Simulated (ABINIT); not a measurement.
A series of runs on GaN (F-43m).

```xyz
2
Lattice="0.0000 2.2535 2.2535 2.2535 0.0000 2.2535 2.2535 2.2535 0.0000" Properties=species:S:1:pos:R:3 pbc="T T T"
Ga    0.0000    0.0000    0.0000
N     3.3803    3.3803    3.3803
```

The cell and positions are those that the Materials Project relaxed with its own functionals (PBE, PBE+U or r2SCAN), kept fixed. This is not the form that GaN usually takes at ambient conditions.

One G0W0 run on PBE (6×6×6 mesh, 91 bands, screening to 179.6 eV, Godby-Needs plasmon pole) corrected all points of the mesh. The rows give the highest filled level at some of them and its correction, each set counted from its own valence top. Program: ABINIT 10.8.3.

```
               k point  PBE level (eV)  correction (eV)
(-0.333, 0.500, 0.167)          -3.417           -0.446
(-0.333, 0.333, 0.167)          -2.362           -0.335
 (0.333, 0.333, 0.000)           -2.11           -0.300
(-0.333, 0.333, 0.000)          -1.807           -0.255
 (0.333, 0.167, 0.000)          -1.359           -0.205
(-0.167, 0.167, 0.000)         -0.4025           -0.059
                     Γ               0            0.000
```

Question: Fit the values against the PBE level by a straight line and predict the withheld point, (0.167, 0.167, 0.000) (PBE level = -0.787). How good is the prediction?

Least squares: the means are x = -1.637 and y = -0.229 eV; Σ(x − x̄)(y − ȳ) = 1.093 and Σ(x − x̄)² = 8.23, so the slope is 0.1328.

correction: -0.011 +0.1328 x eV, with an r.m.s. residual of 0.011 eV. It predicts -0.116 eV; the run gave -0.127 eV, a miss of −0.011 eV, 2 % of the range of the series. The prediction is good.

A rigid shift has slope zero. Here the highest filled band is stretched by 13.3 %, and over these points the correction spans 0.45 eV.

Limits: not at the basis limit; no spin-orbit coupling.

Wall times in the study that this comes from, which may hold more runs than are used here (ABINIT, PBE, GaN, 2 atoms, cutoff 45 Ha), all on 4 MPI ranks of Arm Neoverse V1, shared host:

| run | k-mesh | bands | screening cutoff | frequencies | wall time |
| --- | --- | --- | --- | --- | --- |
| SCF | 8×8×8 | – | – | – | 15 s |
| states at fixed density | 6×6×6 | 99 | – | – | 43 s |
| screening | 6×6×6 | 91 | 6.6 Ha | plasmon pole | 87 s |
| G0W0 self-energy | 6×6×6 | 91 | 6.6 Ha | plasmon pole | 4.4 min |

Each time is that of one step. Some steps read the files of earlier runs, which need not all be listed here.

[Paths, hosts, dates, memory and timing lines, banners, echoed tables and standing remarks are left out of the program output.]

[Logs are printed without paths, hosts, clocks, repeated set-up lines and the standing remarks that a program may print on its own settings, such as how far it seeks lower states.]

[Runs of the session that timed out or met a known fault of the program may be left out.]

[Hosts, paths, dates, database ids (printed as entryN), source tags and the programs' standing remarks are cut or masked in the printed files.]

[G0W0 gaps are taken among the corrected bands and points alone; a level outside them can change the order at an edge.]

[Where the unnamed code stands beside ABINIT at settings called matched, ABINIT's density can come from a denser mesh and the files from another edition; pairs whose starting gaps differed by over 0.03 eV were left out, so agreement reads better than it is.]
